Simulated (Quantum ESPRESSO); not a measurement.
# Magnetic state of NiCl2 from several starts, part 2 of 3

A self-consistent run ends on one state, which hangs on the start. Several orders of NiCl2 are started in Quantum ESPRESSO and their energies compared.

Quantum ESPRESSO 7.5; PBE with U = 6 eV on Ni d (ortho-atomic projectors); plane waves with GBRV 1.5 PBE potentials, no spin-orbit coupling.

So far, absolute magnetization (μB): step 2 (start 1: ferro +) 2.05.

The database entry behind the starting cell differs from later determinations by our own check (an axis about 1.8 % long against later determinations), so it need not match the best structure at ambient conditions.

### Step 3. Start 2: antiferro q=(0,0,1/2) +−

This order needs a doubled cell of 6 atoms. The wavevector q is in fractions of the reciprocal vectors of the crystal's primitive cell, as the cells of these inputs are built from it; moments change sign between cells as cos(2π q·R).

File pw.in:

```
&CONTROL
  calculation = 'scf'
  prefix = 'pwscf'
  outdir = './tmp'
  pseudo_dir = './pseudo'
  disk_io = 'nowf'
/
&SYSTEM
  ibrav = 0
  celldm(1) = 8
  nat = 6
  ntyp = 3
  ecutwfc = 40
  ecutrho = 280
  nbnd = 43
  occupations = 'smearing'
  smearing = 'fd'
  degauss = 0.00367493
  nspin = 2
  starting_magnetization(1) = 0.1111
  starting_magnetization(2) = -0.1111
  starting_magnetization(3) = 0
/
&ELECTRONS
  conv_thr = 1.2d-08
  electron_maxstep = 150
  mixing_beta = 0.3
/
ATOMIC_SPECIES
Ni1    58.6934 ni_pbe_v1.4.uspp.F.UPF
Ni2    58.6934 ni_pbe_v1.4.uspp.F.UPF
Cl     35.4500 cl_pbe_v1.4.uspp.F.UPF
CELL_PARAMETERS alat
   0.4184562287218    0.2415958163038    1.3649334320916
  -0.4184562287218    0.2415958163038    1.3649334320916
   0.0000000000000   -0.9663832651681    2.7298668641832
ATOMIC_POSITIONS crystal
Ni1     0.0000000000    0.0000000000    0.0000000000
Ni2     0.0000000000    0.0000000000    0.5000000000
Cl      0.2500000000    0.2500000000    0.1250000000
Cl      0.2500000000    0.2500000000    0.6250000000
Cl      0.7500000000    0.7500000000    0.3750000000
Cl      0.7500000000    0.7500000000    0.8750000000
K_POINTS automatic
8 8 4 0 0 0
HUBBARD {ortho-atomic}
U Ni1-3d 6.0000
U Ni2-3d 6.0000
```

The run is started by

```
OMP_NUM_THREADS=1 mpirun -n 4 pw.x -nk 4 -in pw.in > pw.out
```

Log:

```text
[banner, memory and clock lines left out]
Program PWSCF v.7.5 starts

     Message from routine setup:
     using ibrav=0 with symmetry is DISCOURAGED, use correct ibrav instead

     bravais-lattice index     =            0
     lattice parameter (alat)  =       8.0000  a.u.
     unit-cell volume          =     847.8170 (a.u.)^3
     number of atoms/cell      =            6
     number of atomic types    =            3
     number of electrons       =        64.00
     number of Kohn-Sham states=           43
     kinetic-energy cutoff     =      40.0000  Ry
     charge density cutoff     =     280.0000  Ry
     scf convergence threshold =      1.2E-08
     mixing beta               =       0.3000
     number of iterations used =            8  plain     mixing
     Exchange-correlation=  SLA  PW   PBX  PBC
                           (   1   4   3   4   0   0   0)
     Hubbard projectors: ortho-atomic
     Hubbard parameters of DFT+U (Dudarev formulation) in eV:
     U(Ni1-3d) =  6.0000
     U(Ni2-3d) =  6.0000

     Internal variables: lda_plus_u =T, lda_plus_u_kind = 0

     Internal variables: orbital_resolved =F, hub_pot_fix =F, apply_U = F

     celldm(1)=   8.000000  celldm(2)=   0.000000  celldm(3)=   0.000000
     celldm(4)=   0.000000  celldm(5)=   0.000000  celldm(6)=   0.000000

     crystal axes: (cart. coord. in units of alat)
               a(1) = (   0.418456   0.241596   1.364933 )
               a(2) = (  -0.418456   0.241596   1.364933 )
               a(3) = (   0.000000  -0.966383   2.729867 )

     reciprocal axes: (cart. coord. in units 2 pi/alat)
               b(1) = (  1.194868  0.689857  0.244212 )
               b(2) = ( -1.194868  0.689857  0.244212 )
               b(3) = ( -0.000000 -0.689857  0.122106 )

     PseudoPot. # 1 for Ni read from file:
     ni_pbe_v1.4.uspp.F.UPF
     Pseudo is Ultrasoft + core correction, Zval = 18.0

     PseudoPot. # 2 for Ni read from file:
     ni_pbe_v1.4.uspp.F.UPF
     Pseudo is Ultrasoft + core correction, Zval = 18.0

     PseudoPot. # 3 for Cl read from file:
     cl_pbe_v1.4.uspp.F.UPF
     Pseudo is Ultrasoft + core correction, Zval =  7.0

     atomic species   valence    mass     pseudopotential
     Ni1              18.00    58.69340     Ni( 1.00)
     Ni2              18.00    58.69340     Ni( 1.00)
     Cl                7.00    35.45000     Cl( 1.00)

     Starting magnetic structure
     atomic species   magnetization
     Ni1             0.111
     Ni2            -0.111
     Cl              0.000

      4 Sym. Ops., with inversion, found

   Cartesian axes

     site n.     atom                  positions (alat units)
         1        Ni1    tau(   1) = (   0.0000000   0.0000000   0.0000000  )
         2        Ni2    tau(   2) = (   0.0000000  -0.4831916   1.3649334  )
         3        Cl     tau(   3) = (   0.0000000   0.0000000   1.0237001  )
         4        Cl     tau(   4) = (   0.0000000  -0.4831916   2.3886335  )
         5        Cl     tau(   5) = (  -0.0000000   0.0000000   3.0711002  )
         6        Cl     tau(   6) = (  -0.0000000  -0.4831916   4.4360337  )

     number of k points=    78  Fermi-Dirac smearing, width (Ry)=  0.0037
                       cart. coord. in units 2pi/alat
        k(    1) = (   0.0000000   0.0000000   0.0000000), wk =   0.0039062
        k(    2) = (  -0.0000000  -0.1724644   0.0305265), wk =   0.0078125
        k(    3) = (   0.0000000   0.3449287  -0.0610530), wk =   0.0039062
        k(    4) = (  -0.1493585   0.0862322   0.0305265), wk =   0.0156250
        k(    5) = (  -0.1493585  -0.0862322   0.0610530), wk =   0.0156250
        [... 73 further k-points ...]

     Dense  grid:    67141 G-vectors     FFT dimensions: (  64,  64, 125)

     Smooth grid:    29049 G-vectors     FFT dimensions: (  48,  48,  96)

     Check: negative core charge=   -0.000006
     Generating pointlists ...
     new r_m :   0.2440 (alat units)  1.9521 (a.u.) for type    1
     new r_m :   0.2440 (alat units)  1.9521 (a.u.) for type    2
     new r_m :   0.2440 (alat units)  1.9521 (a.u.) for type    3

     Initial potential from superposition of free atoms

     starting charge      60.0000, renormalised to      64.0000

     negative rho (up, down):  3.274E-02 3.274E-02

     STARTING HUBBARD OCCUPATIONS:

     =================== HUBBARD OCCUPATIONS ===================
     ------------------------ ATOM    1 ------------------------
     Tr[ns(  1)] (up, down, total) =   5.00000  3.00000  8.00000
     Atomic magnetic moment for atom   1 =   2.00000
     [... lines left out ...]
     ------------------------ ATOM    2 ------------------------
     Tr[ns(  2)] (up, down, total) =   3.00000  5.00000  8.00000
     Atomic magnetic moment for atom   2 =  -2.00000
     [... lines left out ...]
     Number of occupied Hubbard levels =   16.0000

     Atomic wfc used for Hubbard projectors are orthogonalized

     Starting wfcs are   42 randomized atomic wfcs +    1 random wfcs

     Self-consistent Calculation

     iteration #  1     ecut=    40.00 Ry     beta= 0.30
     Davidson diagonalization with overlap
     ethr =  1.00E-02,  avg # of iterations =  7.2

     =================== HUBBARD OCCUPATIONS ===================
     ------------------------ ATOM    1 ------------------------
     Tr[ns(  1)] (up, down, total) =   3.82522  0.45965  4.28487
     Atomic magnetic moment for atom   1 =   3.36557
     [... lines left out ...]
     ------------------------ ATOM    2 ------------------------
     Tr[ns(  2)] (up, down, total) =   0.45956  3.82454  4.28410
     Atomic magnetic moment for atom   2 =  -3.36497
     [... lines left out ...]
     Number of occupied Hubbard levels =    8.5690

     negative rho (up, down):  3.203E-02 3.202E-02

     total energy              =    -805.17772575 Ry
     estimated scf accuracy    <      43.17013125 Ry

     total magnetization       =    -0.00 Bohr mag/cell
     absolute magnetization    =     7.48 Bohr mag/cell

     iteration #  2     ecut=    40.00 Ry     beta= 0.30
     Davidson diagonalization with overlap
     ethr =  1.00E-02,  avg # of iterations =  3.9

     negative rho (up, down):  3.065E-02 3.064E-02

     total energy              =    -817.05439696 Ry
     estimated scf accuracy    <      29.76437241 Ry

     total magnetization       =    -0.00 Bohr mag/cell
     absolute magnetization    =     0.37 Bohr mag/cell

     [... further iterations left out ...]

     iteration # 18     ecut=    40.00 Ry     beta= 0.30
     Davidson diagonalization with overlap
     ethr =  4.12E-11,  avg # of iterations =  2.7

     negative rho (up, down):  2.925E-02 2.924E-02

     total energy              =    -819.78805263 Ry
     estimated scf accuracy    <       0.00000005 Ry

     total magnetization       =    -0.00 Bohr mag/cell
     absolute magnetization    =     3.88 Bohr mag/cell

     iteration # 19     ecut=    40.00 Ry     beta= 0.30
     Davidson diagonalization with overlap
     ethr =  4.12E-11,  avg # of iterations =  2.0

     negative rho (up, down):  2.925E-02 2.924E-02

     Magnetic moment per site  (integrated on atomic sphere of radius R)
     atom   1 (R=0.244)  charge= 16.2578  magn=  1.7280
     atom   2 (R=0.244)  charge= 16.2575  magn= -1.7280
     atom   3 (R=0.244)  charge=  5.4904  magn=  0.0382
     atom   4 (R=0.244)  charge=  5.4907  magn= -0.0382
     atom   5 (R=0.244)  charge=  5.4907  magn= -0.0382
     atom   6 (R=0.244)  charge=  5.4904  magn=  0.0382

     End of self-consistent calculation

     =================== HUBBARD OCCUPATIONS ===================
     ------------------------ ATOM    1 ------------------------
     Tr[ns(  1)] (up, down, total) =   4.98475  3.26026  8.24501
     Atomic magnetic moment for atom   1 =   1.72449
     [... lines left out ...]
     ------------------------ ATOM    2 ------------------------
     Tr[ns(  2)] (up, down, total) =   3.26027  4.98475  8.24502
     Atomic magnetic moment for atom   2 =  -1.72448
     [... lines left out ...]
     Number of occupied Hubbard levels =   16.4900

     Number of k-points >= 100: set verbosity='high' to print the bands.

     the Fermi energy is     5.6603 ev

!    total energy              =    -819.78805285 Ry
     estimated scf accuracy    <          6.2E-09 Ry
     smearing contrib. (-TS)   =      -0.00000000 Ry
     internal energy E=F+TS    =    -819.78805285 Ry

     The total energy is F=E-TS. E is the sum of the following terms:
     one-electron contribution =    -722.10448672 Ry
     hartree contribution      =     380.75098181 Ry
     xc contribution           =    -108.65146964 Ry
     ewald contribution        =    -369.90567799 Ry
     Hubbard energy            =       0.12259969 Ry

     total magnetization       =     0.00 Bohr mag/cell
     absolute magnetization    =     3.88 Bohr mag/cell

     convergence has been achieved in  19 iterations
```

Run time: 4.4 min. Hardware: 4 MPI ranks of Intel Xeon 6975P-C (Granite Rapids), shared host; peak memory 1.3 GiB; 18 min of CPU time.

Spin moment in the atom's sphere by atom:

```tsv
atom	spin moment in the atom's sphere (μB)
Ni1	1.73
Ni2	-1.73
Cl3	0.04
Cl4	-0.04
Cl5	-0.04
Cl6	0.04
```

Numbers from this step:

```yaml
smearing_term_ts: 7.87e-12 eV
magnetization: 0 μB
absolute_magnetization: 3.883 μB
final_state: antiferromagnetic
```

Spin density in the ac plane at fractional y = 0.000, with atoms of Ni within 0.2 Å of it.

Values in e/Å³, 13 rows by 16 columns, each cell a mean:
```
 2.2  2.6  0.8  0.2  0.0  0.0  0.0  0.0  0.0  0.0  0.0  0.0  0.0  0.0  0.0  0.2
 0.0  0.1  0.2  0.1  0.0  0.0  0.0  0.0  0.0  0.0  0.0  0.0  0.0  0.0  0.0  0.0
 0.0  0.0  0.0  0.0  0.0  0.0  0.0  0.0  0.0  0.0  0.0  0.0  0.0  0.0  0.0  0.0
 0.0  0.0  0.0  0.0  0.0  0.0  0.0  0.0  0.0  0.0  0.0  0.0  0.0  0.0  0.0  0.0
 0.0  0.0  0.0  0.0  0.0  0.0  0.0  0.0  0.0  0.0  0.0  0.0  0.0  0.0  0.0  0.0
-0.1  0.0  0.0  0.0  0.0  0.0  0.0  0.0  0.0  0.0  0.0  0.0 -0.1 -0.4 -1.1 -1.1
-3.3 -1.8 -0.3  0.0  0.0  0.0  0.0  0.0  0.0  0.0  0.0  0.0  0.0  0.0 -0.7 -2.3
-0.2 -1.0 -0.6 -0.2  0.0  0.0  0.0  0.0  0.0  0.0  0.0  0.0  0.0  0.0  0.0  0.0
 0.0  0.0  0.0  0.0  0.0  0.0  0.0  0.0  0.0  0.0  0.0  0.0  0.0  0.0  0.0  0.0
 0.0  0.0  0.0  0.0  0.0  0.0  0.0  0.0  0.0  0.0  0.0  0.0  0.0  0.0  0.0  0.0
 0.0  0.0  0.0  0.0  0.0  0.0  0.0  0.0  0.0  0.0  0.0  0.0  0.0  0.0  0.0  0.0
 0.0  0.0  0.0  0.0  0.0  0.0  0.0  0.0  0.0  0.0  0.0  0.0  0.1  0.2  0.3  0.1
 1.4  0.1  0.0  0.0  0.0  0.0  0.0  0.0  0.0  0.0  0.0  0.0  0.0  0.3  1.5  3.2
```
Columns run along a (6.1 Å), rows up along c (12.3 Å). Atoms in or near the plane, at fractional coordinates: Ni at (0.00, 0.00), Ni at (0.00, 0.50).

Valence density in the ac plane at fractional y = 0.000, with atoms of Ni within 0.2 Å of it. It is the smooth field of the valence electrons, not physical close to the nuclei.

Ten steps, logarithmic in the rise over the least value, from '_' (0 e/Å³) to '@' (35 e/Å³), each cell a mean:
```
@@@@**::______________________::##
==####==..........______________..
__..----::......::::..____________
____........__..::::::::..________
____......______....::--::..______
____..::::....______..::::::..____
______..::::::..______....::....__
________..::--::..________......__
__________..::::::....__......____
______________..::::......::==--..
==..______________........::++%%##
@@**::______________________--##@@
@@@@**::______________________::##
==####==..........______________..
__..----::......::::..____________
____........__..::::::::..________
____......______....::--::..______
____..::::....______..::::::..____
______..::::::..______....::....__
________..::--::..________......__
__________..::::::....__........__
______________..::::......::==--..
--..______________........::++%%##
@@**::______________________--##@@
```
Columns run along a (6.1 Å), rows up along c (12.3 Å). Atoms in or near the plane, at fractional coordinates: Ni at (0.00, 0.00), Ni at (0.00, 0.50).

### Step 4. Run 3 (antiferro q=(1/2,1/2,1/2) +−)

This order needs a doubled cell of 6 atoms.

File pw.in:

```
&CONTROL
  calculation = 'scf'
  prefix = 'pwscf'
  outdir = './tmp'
  pseudo_dir = './pseudo'
  disk_io = 'nowf'
/
&SYSTEM
  ibrav = 0
  celldm(1) = 8
  nat = 6
  ntyp = 3
  ecutwfc = 40
  ecutrho = 280
  nbnd = 43
  occupations = 'smearing'
  smearing = 'fd'
  degauss = 0.00367493
  nspin = 2
  starting_magnetization(1) = 0.1111
  starting_magnetization(2) = -0.1111
  starting_magnetization(3) = 0
/
&ELECTRONS
  conv_thr = 1.2d-08
  electron_maxstep = 150
  mixing_beta = 0.3
/
ATOMIC_SPECIES
Ni1    58.6934 ni_pbe_v1.4.uspp.F.UPF
Ni2    58.6934 ni_pbe_v1.4.uspp.F.UPF
Cl     35.4500 cl_pbe_v1.4.uspp.F.UPF
CELL_PARAMETERS alat
   0.8369124574436    0.4831916326077    2.7298668641832
   0.0000000000000    0.4831916326077    2.7298668641832
   0.4184562287218   -0.2415958162802    2.7298668641832
ATOMIC_POSITIONS crystal
Ni1     0.0000000000    0.0000000000    0.0000000000
Ni2     0.5000000000    0.0000000000    0.0000000000
Cl      0.8750000000    0.2500000000    0.2500000000
Cl      0.3750000000    0.2500000000    0.2500000000
Cl      0.6250000000    0.7500000000    0.7500000000
Cl      0.1250000000    0.7500000000    0.7500000000
K_POINTS automatic
4 8 8 0 0 0
HUBBARD {ortho-atomic}
U Ni1-3d 6.0000
U Ni2-3d 6.0000
```

Log:

```text
     [... lines left out ...]
Program PWSCF v.7.5 starts
     [... lines left out ...]
     number of atoms/cell      =            6
     [... lines left out ...]
     number of electrons       =        64.00
     number of Kohn-Sham states=           43
     kinetic-energy cutoff     =      40.0000  Ry
     charge density cutoff     =     280.0000  Ry
     scf convergence threshold =      1.2E-08
     [... lines left out ...]
     12 Sym. Ops., with inversion, found
     [... lines left out ...]
     number of k points=    35  Fermi-Dirac smearing, width (Ry)=  0.0037
     [... lines left out ...]
     iteration # 18     ecut=    40.00 Ry     beta= 0.30
     [... lines left out ...]
     Magnetic moment per site  (integrated on atomic sphere of radius R)
     atom   1 (R=0.244)  charge= 16.2595  magn=  1.7221
     atom   2 (R=0.244)  charge= 16.2596  magn= -1.7220
     atom   3 (R=0.244)  charge=  5.4901  magn= -0.1123
     atom   4 (R=0.244)  charge=  5.4900  magn=  0.1123
     atom   5 (R=0.244)  charge=  5.4900  magn=  0.1123
     atom   6 (R=0.244)  charge=  5.4901  magn= -0.1123
     [... lines left out ...]
     Tr[ns(  1)] (up, down, total) =   4.98477  3.26407  8.24883
     [... lines left out ...]
     Tr[ns(  2)] (up, down, total) =   3.26407  4.98477  8.24884
     [... lines left out ...]
     the Fermi energy is     5.1755 ev
!    total energy              =    -819.78899605 Ry
     estimated scf accuracy    <          3.3E-09 Ry
     smearing contrib. (-TS)   =      -0.00000000 Ry
     [... lines left out ...]
     total magnetization       =    -0.00 Bohr mag/cell
     absolute magnetization    =     4.08 Bohr mag/cell
     convergence has been achieved in  18 iterations
```

Elapsed: 9.4 min, on 4 MPI ranks; peak memory 2.7 GiB; 37 min of CPU time.

Spin moment in the atom's sphere by atom:

```tsv
atom	spin moment in the atom's sphere (μB)
Ni1	1.72
Ni2	-1.72
Cl3	-0.11
Cl4	0.11
Cl5	0.11
Cl6	-0.11
```

Read from the output:

| Property | Result |
| --- | --- |
| smearing term TS | 8.38e-12 eV |
| magnetization | 0 μB |
| absolute magnetization | 4.075 μB |
| final state | antiferromagnetic |

[end of part 2 of 3]

[Logs and program files are shortened in this print: banners, set-up blocks, solver, clock and traceback lines can be left out without a mark of their own.]

[Logs are printed without paths, hosts, clocks, repeated set-up lines and the standing remarks that a program may print on its own settings, such as how far it seeks lower states.]

[Hosts, paths, dates, database ids (printed as entryN), source tags and the programs' standing remarks are cut or masked in the printed files.]

[Where a cell is said to come from a database of computed structures, the database is the Materials Project.]
